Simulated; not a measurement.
# ZnS (F-43m): Sn_Zn, q = +1, part 2 of 3

How does the lattice of ZnS (F-43m) respond to Sn_Zn at charge +1, and which states lie at the filling edge? The model is a cell of 54 host atoms with 1 Zn taken out and 1 Sn put in.

Plane-wave PAW DFT, r2SCAN; relaxation and single points of a defect supercell at fixed charge in a uniform background.

So far: Starting point; Relaxation, r2SCAN.

## 3. Single point on the relaxed structure

Level of this step: plane-wave PAW DFT, r2SCAN; single point of a charged defect supercell on the structure relaxed with r2SCAN; PAW set soft_1.

The relaxed structure is kept and the sampling changed to a 2×2×2 shifted mesh. This run also reports how far each state near the gap is spread, and the spin density at the nuclei.

The sampling is now a 2×2×2 shifted mesh.

Input file qp1_M1.point/input.yaml:

```yaml
crystal:
  checkpoint: "../qp1_M1.relax.run"
  host: checkpoint
total_charge: 1
basis:
  ecutwfc: 500
  xc_grid: 2
hamiltonian:
  xc: r2scan
  pseudopotentials: { kind: paw, paw: { folder: soft_1 } }
kpoints:
  mp_grid: { grid: [2, 2, 2], shift: [0.5, 0.5, 0.5] }
magnetization:
  spin_polarized: true
  initial_magnetization: 1
  spin_locking: { lock_magnetization: hard }
scf:
  occupations: { method: fermi_dirac, width: 0.01 }
  max_iter: 100
output:
  forces: true
  eigenvalues: true
  charged_corrections:
    epsilon: 6.09
    static_epsilon: 9.21
    defect_position: [0.666667, 0.333333, 0.666667]
  eigenstates: { localisation: true }
  populations: true
  efg: {}
  band_densities: [{ bands: [v1, v1] }, { bands: [c1, c1] }]
  write_density: true
  write_potential: true
  volumetric_format: npy
checkpoint:
  read: "../qp1_M1.relax.run"
  write: "../qp1_M1.point.run"
  compress: false
  write_wavefunctions: false
  write_every: 100000
```

Command:

```bash
> dft run input.yaml --threads 4 --pin off --max-ram 15073MiB --backend cpu --events-out ev --progress --plain --runs-dir out
```

Numbers of over 12 decimals in the logs are rounded to 6 here.

The log of the run:

```text
[...]
crystal.checkpoint: the structure is that of <dir>, a `relax` run, at its step 6: its result, under r2scan at a charge of 1 e; 54 atoms read, 0 with a starting moment; crystal.structure_sha256 for this input is
Sn: output.efg is read without spin–orbit coupling, which moves field gradients at and beside such atoms by some per cent and up to a factor of two; PAW files take it under magnetization.noncollinear and magnetization.spin_orbit
[...]
Crystal: 54 atoms, lattice volume = 1057.178 Å³
Basis set: ecut = 500 eV, 26813 PW (Γ), exchange–correlation on 180×180×180 points (8 copies of the dense FFT grid, shifted against one another)
Bands: 298, of which v1, the nominal top of the filled ones, is band 244 counted from 1 (243 counted from 0)
Symmetry: 1 space group operations
[...]
k-points: 4 of 8 (time reversal used)
[...]
Stability of the state it starts from, as read at its close in the collinear treatment: not read, because the mixer in use, unlike msr1, does not test its closes by its own steps (another_mixer); its run was given moments
Starting moments: Σ|m| = 1 μB on 54 of 54 sites; this step starts from the density that it was given
[...]
SCF iter  12: F=-117020.750403 eV  HF=-117020.750403 eV  |F-HF|=6.23e-9  |Δ(HF+E_count)|=   4.74e-9  Δρ=6.57e-7 (↑6.56e-7 ↓6.57e-7)  dr2=1.32e-8  dr2_τ=1.24e-10  dr2_m=9.54e-11  M=1.000 μB ∫|m|=1.177 μB  ethr=5.43e-12  ⟨swp⟩=8.5  Hψ=15501  notcnv=0
SCF 1 converged in 12 iterations: F = -117020.750403 eV  dr2 = 1.32e-8
[...]
this state was not tested for a lower state beside it, because the mixer in use, unlike msr1, does not test its closes by its own steps (another_mixer; see scf.mixing.algorithm and scf.lower_state_search)
SCF converged after 12 iterations
Magnetization: 1.0000 μB (244.0000 up, 243.0000 down)
Absolute magnetization: 1.1693 μB (∫|ρ↑−ρ↓|, with the PAW one-centre terms)
[...]
Per-site moments (μB) at R_I (Å): [(9.39112819261417e-6, 0.960617), (0.00827526, 0.949753), (1.4222262684558577e-5, 0.956609), [... 51 left out ...]
Free energy (F): -117020.750403 eV
[...]
Internal energy: -117020.750403 eV  (E = F + TS)
E sigma→0 (E₀):  -117020.750403 eV
Fermi energy:    7.472177 (↑ 8.158293, ↓ 6.653527) eV
[...]
--- Forces (eV/Å), atoms counted from 1 ---
  atom   1  Zn     0.02717565     0.02146875     0.03563142
  atom   2  S     -0.02894312    -0.02812214    -0.03333616
  [... 19 atoms left out ...]
  atom  22  S     -0.10861758    -0.11738384    -0.12737041
  [... 1 atom left out ...]
  atom  24  S      0.07878932     0.08445274    -0.08994832
  [... 3 atoms left out ...]
  atom  28  S      0.07241762    -0.08742726     0.07880876
  atom  29  Zn    -0.01232230     0.04205068     0.04518022
  [... 10 atoms left out ...]
  atom  40  S     -0.07020526     0.07510777     0.07899305
  atom  41  Zn     0.04397776    -0.00595725     0.04577834
  [... 1 atom left out ...]
  atom  43  Zn     0.01377825     0.01316198     0.01590873
  [... 1 atom left out ...]
  atom  45  Zn     0.03704751     0.04014282    -0.00255146
  [... 1 atom left out ...]
  atom  47  Sn    -0.02426456    -0.01245226    -0.00406630
  [... 5 atoms left out ...]
  atom  53  Zn     0.02128712     0.01534710     0.02211859
  [... 1 atom left out ...]
  max |Σ_I F_I| component: 1.29e-4 eV/Å
--- PAW observables at the nuclei: V_zz in 10²¹ V/m², potentials from the cell's mean, atoms counted from 1 ---
  [... 42 lines on atoms farther from the defect left out ...]
  atom  22  S  V_zz =    +4.628164   η = 0.0056   by run symmetry: allowed
            electrostatic potential = -1632.604956 V   contact ρ = 19867.877126 e/Å³   contact ρ_s (e/Å³): all electrons +1.186041, valence +1.139529
  [... 2 lines on atoms farther from the defect left out ...]
  atom  24  S  V_zz =    +3.666376   η = 0.0763   by run symmetry: allowed
[...]
atom  28  S  V_zz =    +3.646019   η = 0.0807   by run symmetry: allowed
[...]
atom  29  Zn V_zz =    +2.358845   η = 0.1721   by run symmetry: allowed
[...]
atom  40  S  V_zz =    +3.626344   η = 0.0724   by run symmetry: allowed
[...]
atom  41  Zn V_zz =    +2.347636   η = 0.1851   by run symmetry: allowed
[...]
atom  43  Zn V_zz =    +1.894505   η = 0.4006   by run symmetry: allowed
[...]
atom  45  Zn V_zz =    +2.289849   η = 0.1783   by run symmetry: allowed
[...]
atom  47  Sn V_zz =    +1.020450   η = 0.0466   by run symmetry: allowed
[...]
atom  53  Zn V_zz =    +1.833665   η = 0.4011   by run symmetry: allowed
[...]
--- Charged-cell corrections in eV (Makov–Payne, q = +1.000 e, ε = 6.090 of the electrons, 9.210 with the ions) ---
[...]
E_corr1          = +0.335193  (monopole, q²α_M/2εL)
  F Makov-Payne    = n/a  (the rows are of the electrons' constant alone; dft place-levels tells what screens the charge)
[...]
--- Band table (eV; the first three rows and the last of 8) ---
[...]
[... further k-points left out ...]
--- Löwdin populations: 54 sites ---
  site symbol       q [e]    m [muB]
     0     Zn     10.6704     0.0000
     1      S      7.1195     0.0077
  [... 19 atoms left out ...]
    21      S      6.8493     0.1175
  [... 1 atom left out ...]
    23      S      6.8558     0.1739
  [... 3 atoms left out ...]
    27      S      6.8561     0.1745
    28     Zn     10.6698     0.0005
  [... 10 atoms left out ...]
    39      S      6.8567     0.1765
    40     Zn     10.6698     0.0005
  [... 1 atom left out ...]
    42     Zn     10.6696    -0.0004
  [... 1 atom left out ...]
    44     Zn     10.6698     0.0005
  [... 1 atom left out ...]
    46     Sn     13.3784     0.3124
  [... 5 atoms left out ...]
    52     Zn     10.6696    -0.0005
  [... 1 atom left out ...]
  spilling = 0.010211 (of n_electrons = 487.000000)
--- Band densities, each state counted as filled ---
  window                                       electrons  max residual (eV)  cut levels
  bands: [v1, v1]                    1.000000 + 1.000000             2.9e-4           0
  bands: [c1, c1]                    1.000000 + 1.000000             2.7e-4           0
```

Run time: 8 min. Hardware: 4 threads of Arm Neoverse V1, shared host; peak memory 8.2 GiB; 31 min of CPU time.

Under r2SCAN at a 2×2×2 shifted mesh the largest force component on this structure is 0.13 eV/Å, so it isn't at rest in these settings.

States next to the filling edge at the first k-point, on the run's own zero (eigenstates.tsv). The participation number counts the atoms that a state is spread over, of 54; bands count from 0.

```csv
spin,band,energy (eV),occupation,participation,largest share on,share
down,237,5.082,1.00,35.7,S2,0.04
down,238,5.184,1.00,41.1,S14,0.04
down,239,5.265,1.00,42.4,S12,0.03
down,240,5.266,1.00,42.4,S44,0.03
down,241,5.688,1.00,40.2,S18,0.04
down,242,5.689,1.00,40.2,S50,0.04
down,243,7.612,0.00,7.1,Sn47,0.26
down,244,9.016,0.00,51.5,Zn3,0.02
down,245,9.504,0.00,14.6,Sn47,0.21
down,246,9.611,0.00,12.1,Sn47,0.24
down,247,9.612,0.00,12.2,Sn47,0.24
up,238,5.174,1.00,39.5,S14,0.05
up,239,5.251,1.00,41.8,S12,0.04
up,240,5.252,1.00,41.8,S32,0.04
up,241,5.675,1.00,39.3,S18,0.04
up,242,5.676,1.00,39.2,S50,0.04
up,243,7.043,1.00,6.7,Sn47,0.26
up,244,8.984,0.00,51.4,Sn47,0.03
up,245,9.329,0.00,10.5,Sn47,0.27
up,246,9.438,0.00,9.1,Sn47,0.29
up,247,9.441,0.00,9.2,Sn47,0.29
up,248,9.691,0.00,44.9,Zn11,0.03
```

Under r2SCAN at the first k-point of a 2×2×2 shifted mesh, the highest filled state is spin up, spread over 7 of 54 atoms, and the lowest empty one, 0.57 eV above it, is spin down, spread over 7 of 54 atoms.

Löwdin populations of the atoms near the centre, and their excess over far atoms of the same element, which can also hold differences between inequivalent host sites (the log counts sites from 0):

```csv
atom,distance from the centre (Å),electrons,excess
Sn47,0.10,13.378,-
S22,2.43,6.849,-0.273
S24,2.57,6.856,-0.267
S28,2.57,6.856,-0.266
S40,2.58,6.857,-0.266
Zn45,3.85,10.670,-0.001
Zn29,3.85,10.670,-0.001
Zn41,3.86,10.670,-0.001
```

The largest moments in the atoms' spheres: Sn47 0.16, S40 0.13, S28 0.13, S24 0.13, S22 0.09, S16 0.01 μB.

Isotropic hyperfine couplings from the contact spin densities (Fermi contact term with core polarisation, no dipolar part), the largest:

```csv
atom,isotope,distance from the centre (Å),contact spin density (e/Å³),A (MHz)
Sn47,119Sn,0.10,66.5,-16506.6
S40,33S,2.58,1.62,82.2
S28,33S,2.57,1.61,81.8
S24,33S,2.57,1.60,81.7
S22,33S,2.43,1.19,60.4
S16,33S,5.88,0.164,8.4
S2,33S,5.88,0.163,8.3
S32,33S,5.88,0.161,8.2
S4,33S,5.84,0.0908,4.6
S34,33S,5.84,0.0899,4.6
```

Spin density in the ac plane at fractional y = 0.333, through the centre, with atoms of Zn and Sn within 0.45 Å of it.

Ten even steps from '_' (-0.046 e/Å³) to '@' (0.050 e/Å³), each cell a mean:
```
================================================================
================================++**++++========================
==============================++**##%%**++======================
================================++++**++========================
============================================++++================
================================++++**######%%**++++============
==================================**%%%%**++@@@@##++============
++==================++==============**##==__::%%%%++============
================================++++==++**----**##++==++++======
================================++****==++**%%%%##====**##++====
==================================**##**====**##**====**%%##++==
====================================++**++====++++====++****++==
========================================================++++====
================================================================
================================================================
++========================================++==================++
++++======================================++++==================
================================================================
================================================================
================================================================
================================================================
================================================================
================================================================
==================++++====================++====================
```
Columns run along a (11.4 Å), rows up along c (11.4 Å). Atoms in or near the plane, at fractional coordinates: Zn at (0.00, 0.00), Zn at (0.01, 0.32), Zn at (0.01, 0.67), Zn at (0.32, 0.01), Zn at (0.33, 0.33), Zn at (0.33, 0.67), Zn at (0.67, 0.01), Zn at (0.67, 0.33), Sn at (0.67, 0.67).

(Continued in part 3 of 3.)

[Logs are printed without paths, hosts, clocks, repeated set-up lines and the standing remarks that a program may print on its own settings, such as how far it seeks lower states.]

[Hosts, paths, dates, database ids (printed as entryN), source tags and the programs' standing remarks are cut or masked in the printed files.]

[A defect's name tells the site on which it was built; relaxed atoms can leave that site.]

[For some hosts the program warned that the k-mesh of the response run may be too coarse for force constants and the static dielectric constant; such warnings are not shown here.]
